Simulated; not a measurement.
# VAg3O4 (I-42m): the gap up the ladder of methods

What gap does each level of theory give for VAg3O4 (I-42m), and in what time?

Method: density functionals, hybrids and G0W0, plane waves, PAW.

In doubt: the elements are of a kind flagged for part-filled d or f shells, though by formal charges that shell is empty here, so the flag may not apply.

**1. Starting point**

It takes space group I-42m (No. 121, tetragonal). The conventional cell has a = 4.979 Å, b = 4.979 Å, c = 9.727 Å, α = 90.00°, β = 90.00°, γ = 90.00°. Nearest to V lie 4 O at 1.73 Å. Nearest to Ag lie 4 O at 2.33 Å. Ag has 4 O at 2.30 Å nearest. O has 1 V at 1.73 Å and 3 Ag at 2.30 to 2.33 Å nearest. Farther neighbours and most contacts between anions are not listed.

Geometry: measured cell, ions relaxed with LDA. The runs that relaxed it are not among those shown.

The logs state that the PAW files were generated under PBE.

**2. LDA on the 6×6×6 mesh**

Levels along a band path and on the mesh show where this functional puts the band edges.

This step: DFT, LDA, plane waves, PAW; PAW set soft_1.

input.yaml

```yaml
crystal:
  lattice:
    - [-2.48975, 2.48975, 4.86355]
    - [2.48975, -2.48975, 4.86355]
    - [2.48975, 2.48975, -4.86355]
  atoms:
    - { symbol: V, position: [0.0, 0.0, 0.0] }
    - { symbol: Ag, position: [0.5, 0.5, 0.0] }
    - { symbol: Ag, position: [0.25, 0.75, 0.5] }
    - { symbol: Ag, position: [0.75, 0.25, 0.5] }
    - { symbol: O, position: [0.0992531875, 0.6972164769, 0.0] }
    - { symbol: O, position: [0.3027835231, 0.3027835231, 0.4020367107] }
    - { symbol: O, position: [0.6972164769, 0.0992531875, 0.0] }
    - { symbol: O, position: [0.9007468125, 0.9007468125, 0.5979632893] }
kpoints:
  mp_grid: { grid: [6, 6, 6] }
  band_path:
    path:
      - [[0.0, 0.0, 0.0], [0.0, 0.0, 0.5], [0.25, 0.25, 0.25], [0.0, 0.5, 0.0], [0.0, 0.0, 0.0], [0.5, 0.5, -0.5], [0.3155156, 0.6844844, -0.3155156]]
      - [[-0.3155156, 0.3155156, 0.3155156], [0.0, 0.0, 0.0]]
      - [[0.0, 0.0, 0.5], [-0.1310312, 0.1310312, 0.5]]
      - [[0.5, 0.5, -0.1310312], [0.5, 0.5, -0.5]]
    npoints: 10
hamiltonian:
  xc: lda
  pseudopotentials: { kind: paw, paw: { folder: soft_1 }, xc_functional: pbe }
scf:
  occupations: { method: fermi_dirac, width: 0.02 }
  n_extra_bands: 6
output:
  eigenvalues: true
  write_density: true
  write_potential: true
  elf: true
  volumetric_format: npy
```

Run with:

```bash
$ dft run input.yaml --threads 4 --pin off --max-ram 138240MiB --backend cuda --events-out ev --progress --plain --runs-dir out --devices 1 --max-vram 26GiB
```

Numbers of over 12 decimals in the logs are rounded to 6 here.

What it wrote:

```text
scf.n_extra_bands = 6 over 47 filled bands (N_el = 94.0): the run solves 53 bands
GPUs: using 1 of 1 available (devices: 1).
Engine: dft, x86_64-unknown-linux-gnu
Pseudopotentials: kind: paw
Pseudopotential: V, paw, valence charge 13, recommended cutoff 420 eV (normal), soft_1/V.paw
Pseudopotential: Ag, paw, valence charge 19, recommended cutoff 420 eV (normal), soft_1/Ag.paw
Pseudopotential: O, paw, valence charge 6, recommended cutoff 420 eV (normal), soft_1/O.paw
Functional definition: SPW92
  exchange = slater_x
  correlation = pw_c
device memory: the entry about to start is reckoned to put 3.2 GiB on a device that reports 54.6 GiB free (of which the cap on the GPU budget leaves the run 26.0 GiB)
GPU FFT provider: cuFFT
GPU libraries: cuBLAS 13.8.2, cuFFT 12.4.0, cuSOLVER 12.3.4
Crystal: 8 atoms, lattice volume = 120.594 Å³
Basis set: ecut = 420 eV, 2373 PW (Γ)
Bands: 53, of which v1, the nominal top of the filled ones, is band 47 counted from 1 (46 counted from 0)
Symmetry: 8 space group operations
Space group: I-42m (ITA 121), of the structure as read, at distance tolerance 4.9e-5 Å
k-points: 30 of 216 (time reversal used)
Non-local potential: V, projectors of the file, l = 0: 3, l = 1: 2, l = 2: 3, l = 3: 1
Non-local potential: Ag, projectors of the file, l = 0: 3, l = 1: 2, l = 2: 2, l = 3: 1
Non-local potential: O, projectors of the file, l = 0: 2, l = 1: 2, l = 2: 1
PAW form: soft (Blöchl's): semilocal exchange-correlation on the pseudo side does not see the compensation charge
PAW frozen core: V, regenerated for the run's functional, and the local potential with it (the file was generated under x = pbe(κ = 0.804, μ = 0.219515), c = pbe(β = 0.066725))
PAW frozen core: Ag, regenerated for the run's functional, and the local potential with it (the file was generated under x = pbe(κ = 0.804, μ = 0.219515), c = pbe(β = 0.066725))
PAW frozen core: O, regenerated for the run's functional, and the local potential with it (the file was generated under x = pbe(κ = 0.804, μ = 0.219515), c = pbe(β = 0.066725))
PAW one-centre angular grid: V, 590 points (default); XC on 64 Gauss nodes
PAW one-centre angular grid: Ag, 590 points (default); XC on 64 Gauss nodes
PAW one-centre angular grid: O, 110 points (default); XC on 64 Gauss nodes
Initial density: superposition of atomic densities (chi_scale 0.1, normalization cell, long waves kept (reshape's long-wave potential 0.05 eV rms))
Initial wavefunctions: pseudopotential atomic-orbital guess
GPU buffer pool allocated for 91125 grid points (all kernels)
GPU transforms: local potential and band sums: pruned to the plane-wave sphere, on 45×45×45
Functional: x = slater, c = lda
SCF iter   1: F=—  HF=-27454.819763 eV  |F-HF|=—  |Δ(HF+E_count)|=         —  Δρ=6.59e-2  dr2=4.19e0  ethr=3.10e-3  ⟨swp⟩=5.1  Hψ=4891  notcnv=0
preconditioner: auto → Resta (q_TF=auto, 2.617 Å⁻¹)  ε∞=12.0  [insulator: Δε(μ)=0.819 eV  Ē_g=8.026 eV  σ=0.020 eV  W_gap=1.00  n_scr=36 (ndim 8)  ℏωp=26.6 eV  f_vac=0.017  D(μ)=0.00/eV (n_scr^D=0)  ε∞_Penn≈12.0]
SCF iter   2: F=—  HF=-27453.948154 eV  |F-HF|=—  |Δ(HF+E_count)|=   8.72e-1  Δρ=2.86e-2  dr2=8.50e-1  ethr=3.10e-3  ⟨swp⟩=2.0  Hψ=2717  notcnv=0  defer=30
SCF iter   3: F=—  HF=-27453.934719 eV  |F-HF|=—  |Δ(HF+E_count)|=   1.34e-2  Δρ=2.13e-2  dr2=6.04e-1  ethr=9.05e-4  ⟨swp⟩=3.0  Hψ=3106  notcnv=0  defer=30
SCF iter   4: F=—  HF=-27453.892583 eV  |F-HF|=—  |Δ(HF+E_count)|=   4.21e-2  Δρ=8.82e-3  dr2=8.05e-2  ethr=6.43e-4  ⟨swp⟩=2.7  Hψ=2600  notcnv=0  defer=29
SCF iter   5: F=—  HF=-27453.887215 eV  |F-HF|=—  |Δ(HF+E_count)|=   5.37e-3  Δρ=2.26e-3  dr2=7.74e-3  ethr=8.56e-5  ⟨swp⟩=2.1  Hψ=2518  notcnv=0  defer=30
SCF iter   6: F=—  HF=-27453.888177 eV  |F-HF|=—  |Δ(HF+E_count)|=   9.62e-4  Δρ=8.52e-4  dr2=9.63e-4  ethr=8.24e-6  ⟨swp⟩=2.1  Hψ=2203  notcnv=0  defer=30
SCF iter   7: F=—  HF=-27453.888861 eV  |F-HF|=—  |Δ(HF+E_count)|=   6.84e-4  Δρ=1.89e-4  dr2=5.48e-5  ethr=1.02e-6  ⟨swp⟩=2.0  Hψ=2554  notcnv=0  defer=30
SCF iter   8: F=—  HF=-27453.888670 eV  |F-HF|=—  |Δ(HF+E_count)|=   1.91e-4  Δρ=1.13e-4  dr2=1.94e-5  ethr=5.83e-8  ⟨swp⟩=2.0  Hψ=2364  notcnv=0  defer=29
SCF iter   9: F=—  HF=-27453.888668 eV  |F-HF|=—  |Δ(HF+E_count)|=   1.91e-6  Δρ=3.20e-5  dr2=1.38e-6  ethr=2.06e-8  ⟨swp⟩=2.0  Hψ=2328  notcnv=0  defer=29
SCF iter  10: F=—  HF=-27453.888668 eV  |F-HF|=—  |Δ(HF+E_count)|=   1.68e-7  Δρ=2.25e-5  dr2=8.71e-7  ethr=1.47e-9  ⟨swp⟩=2.0  Hψ=2850  notcnv=0  defer=29
SCF iter  11: F=-27453.888668 eV  HF=-27453.888668 eV  |F-HF|=3.74e-8  |Δ(HF+E_count)|=   9.23e-8  Δρ=6.50e-6  dr2=5.79e-8  ethr=1.06e-10  ⟨swp⟩=6.0  Hψ=4665  notcnv=0
SCF 1 converged in 11 iterations: F = -27453.888668 eV  dr2 = 5.79e-8
[...]
device memory: the entry about to start is reckoned to put 8.2 GiB on a device that reports 54.6 GiB free (of which the cap on the GPU budget leaves the run 26.0 GiB)
NSCF: frozen V_eff on 94 k-points, pencils in batches of 32, up to order 236
SCF converged after 11 iterations
Free energy (F): -27453.888668 eV
Harris-Foulkes:  -27453.888668 eV  (|F-HF|=3.74e-8)
Internal energy: -27453.888667 eV  (E = F + TS)
E sigma→0 (E₀):  -27453.888667 eV
Entropy (-TS):   -0.000000 eV (-0.000 meV/atom)
Fermi energy:    8.848149 eV
--- Per-component energies (eV) ---
  E_band       = -1327.487465
  E_kinetic    = 2360.668293
  E_local      = -10881.626947  (includes V_loc(G=0)·N_el)
  E_nonlocal   = 424.035325
  E_hartree    = 4882.718022
  E_xc         = -859.783242
  E_vxc        = -1097.133399  (∫ρ·V_xc dr)
  E_paw        = -13154.099504  (= ΣΔE_a)
  E_vpaw       = -1898.886794  (= ΣTr[D̂ρ^β])
  E_aug_tail   = 0.005383  (compensation charges beyond the density's cutoff)
  E_ewald      = -10228.714258
  E_core_change = 2.908260  (= ΣΔE_core)
  E_smearing   = -0.000000  (= −TS)
  E_closure    = -0.000000  (closes the sum)
  Σ components = -27453.888668   (vs F -27453.888668, Δ=0.00e0)
--- Band table (eV; the first three rows and the last of 30) ---
  k-point 0: bands = [... 43 lower, 7.4501, 7.7935, 7.7935, 8.4023, 9.0289, 10.6823, 11.1688, 12.6643, ... 2 higher]
  k-point 1: bands = [... 43 lower, 7.7671, 7.8219, 7.9336, 8.4425, 9.4992, 10.8797, 11.1827, 12.4806, ... 2 higher]
  k-point 2: bands = [... 43 lower, 7.8528, 8.0673, 8.0929, 8.2931, 10.5382, 11.3151, 11.3241, 12.5501, ... 2 higher]
  k-point 29: bands = [... 43 lower, 7.6056, 8.0953, 8.3253, 8.3253, 10.4805, 10.6843, 10.7023, 12.2014, ... 2 higher]
```

Elapsed: 5.6 s, on 1 × NVIDIA H100 80GB HBM3 (shared by 3 runs) with 4 threads of AMD EPYC 7R13 (Zen 3), shared host; peak memory 1 GiB; 5.9 s of CPU time.

Numbers from this step:

```
filled bands         : 47
gap                  : 0.3808 eV
valence top at       : k = (-0.221, 0.221, 0.221)
conduction bottom at : Γ
least direct gap     : 0.6266 eV
```

Over mesh and path the gap is 0.381 eV, from k = (-0.221, 0.221, 0.221) to k = Γ. The least direct gap found is 0.627 eV, at k = Γ.

**3. LDA+SOC on the 6×6×6 mesh**

This run has two-component orbitals with spin-orbit coupling.

This step: DFT, LDA with spin-orbit coupling, plane waves, PAW; PAW set soft_1.

input.yaml, the sections that differ from step 2:

```yaml
kpoints:
  mp_grid: { grid: [6, 6, 6] }
  band_path:
    path:
      - [0.0, 0.0, 0.0]
      - [0.0, 0.0, 0.5]
      - [0.25, 0.25, 0.25]
      - [0.0, 0.5, 0.0]
      - [0.5, 0.5, -0.5]
      - [0.3155156, 0.6844844, -0.3155156]
      - [-0.3155156, 0.3155156, 0.3155156]
      - [-0.1310312, 0.1310312, 0.5]
      - [-0.22086092, 0.22086092, 0.22086092]
    npoints: 1
hamiltonian:
  xc: lda
  pseudopotentials: { kind: paw_fr, paw: { folder: soft_1 }, xc_functional: pbe }
scf:
  occupations: { method: fermi_dirac, width: 0.02 }
  n_extra_bands: 12
magnetization:
  noncollinear: true
  spin_orbit: true
# crystal, output: as in step 2
```

What it wrote:

```text
[...]
GPUs: using 1 of 1 available (devices: 1).
[...]
non-collinear run that drives no moment, with spin-orbit: no starting moment large enough to seed its density (crystal.atoms[].spin), no starting occupations that ask for one, no magnetisation constraint and no magnetic field, so the semilocal B_xc is pinned to zero
[...]
GPU FFT provider: cuFFT
GPU libraries: cuBLAS 13.8.2, cuFFT 12.4.0, cuSOLVER 12.3.4
Crystal: 8 atoms, lattice volume = 120.594 Å³
Basis set: ecut = 420 eV, 2373 PW (Γ)
Bands: 106, of which v1, the nominal top of the filled ones, is band 94 counted from 1 (93 counted from 0)
Symmetry: 8 space group operations + 8 with time reversal
[...]
k-points: 30 of 216 (time reversal used)
Projection manifold: j_resolved (fully-relativistic pseudo-atomic orbitals)
[...]
GPU buffer pool allocated for 91125 grid points (all kernels)
[...]
site 3: m = (+0.0000, +0.0000, +0.0000) μB, |m| = 0.0000 μB  (R = 0.95 Å)
  site 4: m = (+0.0000, +0.0000, +0.0000) μB, |m| = 0.0000 μB  (R = 0.71 Å)
  site 5: m = (+0.0000, +0.0000, +0.0000) μB, |m| = 0.0000 μB  (R = 0.71 Å)
  site 6: m = (+0.0000, +0.0000, +0.0000) μB, |m| = 0.0000 μB  (R = 0.71 Å)
  site 7: m = (+0.0000, +0.0000, +0.0000) μB, |m| = 0.0000 μB  (R = 0.71 Å)
Free energy (F): -27460.785909 eV
[...]
Internal energy: -27460.785908 eV  (E = F + TS)
E sigma→0 (E₀):  -27460.785908 eV
Entropy (-TS):   -0.000001 eV (-0.000 meV/atom)
Fermi energy:    8.865015 eV
[...]
--- Band table (eV; the first three rows and the last of 30) ---
  k-point 0: bands = [... 90 lower, 7.8895, 7.8895, 8.4389, 8.4389, 9.0314, 9.0314, 10.6872, 10.6872, ... 8 higher]
  k-point 1: bands = [... 90 lower, 7.9853, 8.0155, 8.4430, 8.5060, 9.4982, 9.5061, 10.8831, 10.8854, ... 8 higher]
  k-point 2: bands = [... 90 lower, 8.0808, 8.1758, 8.3255, 8.3632, 10.5348, 10.5468, 11.3144, 11.3192, ... 8 higher]
  k-point 29: bands = [... 90 lower, 8.2861, 8.2861, 8.4131, 8.4131, 10.4863, 10.4863, 10.6847, 10.6847, ... 8 higher]
[key lines of the parts left out:]
SCF converged after 11 iterations
Magnetization: |M| = 0.0000 μB,  M = (+0.0000, +0.0000, +0.0000) μB
```

Elapsed: 8.3 s, on 1 × NVIDIA H100 80GB HBM3 (shared by 3 runs) with 4 threads; peak memory 1.3 GiB.

Numbers from this step:

* gap: 0.3491 eV
* valence top at: k = (-0.221, 0.221, 0.221)
* conduction bottom at: Γ
* least direct gap: 0.5925 eV

Over mesh and listed points the gap is 0.349 eV, from k = (-0.221, 0.221, 0.221) to k = Γ. The least direct gap found is 0.593 eV, at k = Γ. LDA+SOC against LDA: 0.349 − 0.381 = −0.032 eV, with the same mesh, set of files (read in its fully relativistic form for the spin-orbit run) and cutoff, and both edges at the same k points. The spin-orbit run sees mesh and listed points alone, so its gap is an upper bound: the coupling can move an edge off these points, the more so as this crystal has no centre of inversion, and the change over the zone, its sign included where it is small, is not known.

**4. HSE06 on the 4×4×4 mesh**

HSE06 mixes in a quarter of exact exchange at short range.

This step: DFT, HSE06, plane waves, PAW; PAW set soft_1.

input.yaml: that of step 3 with these lines changed.

```diff
@@ -15,3 +15,3 @@
 kpoints:
-  mp_grid: { grid: [6, 6, 6] }
+  mp_grid: { grid: [4, 4, 4] }
   band_path:
@@ -29,10 +29,7 @@
 hamiltonian:
-  xc: lda
-  pseudopotentials: { kind: paw_fr, paw: { folder: soft_1 }, xc_functional: pbe }
+  xc: hse06
+  pseudopotentials: { kind: paw, paw: { folder: soft_1 } }
 scf:
-  occupations: { method: fermi_dirac, width: 0.02 }
-  n_extra_bands: 12
-magnetization:
-  noncollinear: true
-  spin_orbit: true
+  occupations: { method: fixed }
+  n_extra_bands: 6
 output:
```

What it wrote:

```text
[...]
GPUs: using 1 of 1 available (devices: 1).
[...]
davidson cushion auto → on  (no smearing: the cushion is to keep the highest requested band from converging to the state above it; pin scf.eigensolver.cushion to override)
[...]
GPU FFT provider: cuFFT
GPU libraries: cuBLAS 13.8.2, cuFFT 12.4.0, cuSOLVER 12.3.4
Crystal: 8 atoms, lattice volume = 120.594 Å³
Basis set: ecut = 420 eV, 2373 PW (Γ)
[...]
Fermi energy:    7.986433 eV
[...]
--- Band table (eV; the first three rows and the last of 13) ---
  k-point 0: bands = [... 43 lower, 6.5916, 7.0594, 7.0594, 7.6689, 10.0025, 11.5768, 12.0309, 13.5142, ... 2 higher]
  k-point 1: bands = [... 43 lower, 7.0706, 7.2847, 7.3991, 7.6510, 10.9764, 11.9467, 12.0922, 13.3419, ... 2 higher]
  k-point 2: bands = [... 43 lower, 6.8915, 6.9513, 7.4097, 7.8259, 11.8708, 12.3083, 13.0102, 13.1949, ... 2 higher]
  k-point 12: bands = [... 43 lower, 6.8355, 7.3406, 7.6289, 7.6289, 11.3721, 11.5743, 11.7093, 13.2674, ... 2 higher]
[key lines of the parts left out:]
Free energy (F): -27960.323588 eV
```

Elapsed: 29 s, on 1 × NVIDIA H100 80GB HBM3 (shared by 3 runs) with 4 threads; peak memory 1.5 GiB; 53 s of CPU time.

This step gave:

* gap: 2.015 eV
* valence top at: k = (-0.221, 0.221, 0.221)
* conduction bottom at: Γ
* least direct gap: 2.334 eV
* exact-exchange fraction: 0.25

Over mesh and listed points the gap is 2.015 eV, from k = (-0.221, 0.221, 0.221) to k = Γ. The least direct gap found is 2.334 eV, at k = Γ. HSE06 against LDA: 2.015 − 0.381 = +1.634 eV. The runs also differ in mesh (6×6×6 and 4×4×4), so how much of this comes from the functional alone is not known.

**5. HSE06+SOC on the 4×4×4 mesh**

This step: DFT, HSE06 with spin-orbit coupling, plane waves, PAW; PAW set soft_1.

input.yaml: that of step 4 with these lines changed.

```diff
@@ -30,11 +30,10 @@
   xc: hse06
-  pseudopotentials: { kind: paw, paw: { folder: soft_1 } }
+  pseudopotentials: { kind: paw_fr, paw: { folder: soft_1 } }
 scf:
-  occupations: { method: fixed }
-  n_extra_bands: 6
+  occupations: { method: fermi_dirac, width: 0.02 }
+  n_extra_bands: 12
+magnetization:
+  noncollinear: true
+  spin_orbit: true
 output:
   eigenvalues: true
-  write_density: true
-  write_potential: true
-  elf: true
-  volumetric_format: npy
```

What it wrote:

```text
[...]
GPUs: using 1 of 1 available (devices: 1).
[...]
GPU FFT provider: cuFFT
GPU libraries: cuBLAS 13.8.2, cuFFT 12.4.0, cuSOLVER 12.3.4
Crystal: 8 atoms, lattice volume = 120.594 Å³
Basis set: ecut = 420 eV, 2373 PW (Γ)
Bands: 106, of which v1, the nominal top of the filled ones, is band 94 counted from 1 (93 counted from 0)
Symmetry: 8 space group operations + 8 with time reversal
[...]
--- Band table (eV; the first three rows and the last of 13) ---
  k-point 0: bands = [... 90 lower, 7.1545, 7.1545, 7.7063, 7.7063, 10.0038, 10.0038, 11.5797, 11.5797, ... 8 higher]
  k-point 1: bands = [... 90 lower, 7.4266, 7.4838, 7.6552, 7.7192, 10.9739, 10.9818, 11.9475, 11.9505, ... 8 higher]
  k-point 2: bands = [... 90 lower, 7.4264, 7.4264, 7.8556, 7.8556, 11.8716, 11.8716, 12.3110, 12.3110, ... 8 higher]
  k-point 12: bands = [... 90 lower, 7.5897, 7.5897, 7.7171, 7.7171, 11.3757, 11.3757, 11.5761, 11.5761, ... 8 higher]
[key lines of the parts left out:]
Magnetization: |M| = 0.0000 μB,  M = (+0.0000, +0.0000, +0.0000) μB
Free energy (F): -27957.323325 eV
Fermi energy:    9.024926 eV
```

Run time: 93 s. Hardware: 1 × NVIDIA H100 80GB HBM3 (shared by 3 runs) with 4 threads; peak memory 2.9 GiB; 4.8 min of CPU time.

Numbers from this step:

```
gap                     : 1.975 eV
valence top at          : k = (0.250, -0.250, 0.250)
conduction bottom at    : Γ
least direct gap        : 2.297 eV
exact-exchange fraction : 0.25
```

Over mesh and listed points the gap is 1.975 eV, from k = (0.250, -0.250, 0.250) to k = Γ. The least direct gap found is 2.297 eV, at k = Γ. HSE06+SOC against HSE06: 1.975 − 2.015 = −0.040 eV. Mesh, set of files and cutoff are the same, but the valence top lies at another k point, so this need not be the shift of one pair of states. The spin-orbit run sees mesh and listed points alone, so its gap is an upper bound: the coupling can move an edge off these points, the more so as this crystal has no centre of inversion, and the change over the zone, its sign included where it is small, is not known.

(Continued in part 2 of 2.)

[Paths, hosts, dates, memory and timing lines, banners, echoed tables and standing remarks are left out of the program output.]

[Logs are printed without paths, hosts, clocks, repeated set-up lines and the standing remarks that a program may print on its own settings, such as how far it seeks lower states.]

[Runs of the session that timed out or met a known fault of the program may be left out.]

[Cells called generated may have been cut or substituted from an entry of the Crystallography Open Database or the Materials Project.]

[Hosts, paths, dates, database ids (printed as entryN), source tags and the programs' standing remarks are cut or masked in the printed files.]

[Where an RPA ε∞ is given, it is that of the G0W0 mesh and is not shown converged in it. Names of k-points follow the symmetry that the program found, which can be lower than the space group named. Band edges on a path are those of the sampled points; other points can move an edge, and change direct to indirect where valleys lie close.]

[Hybrid gaps are those of their k-mesh and are not shown converged in it.]
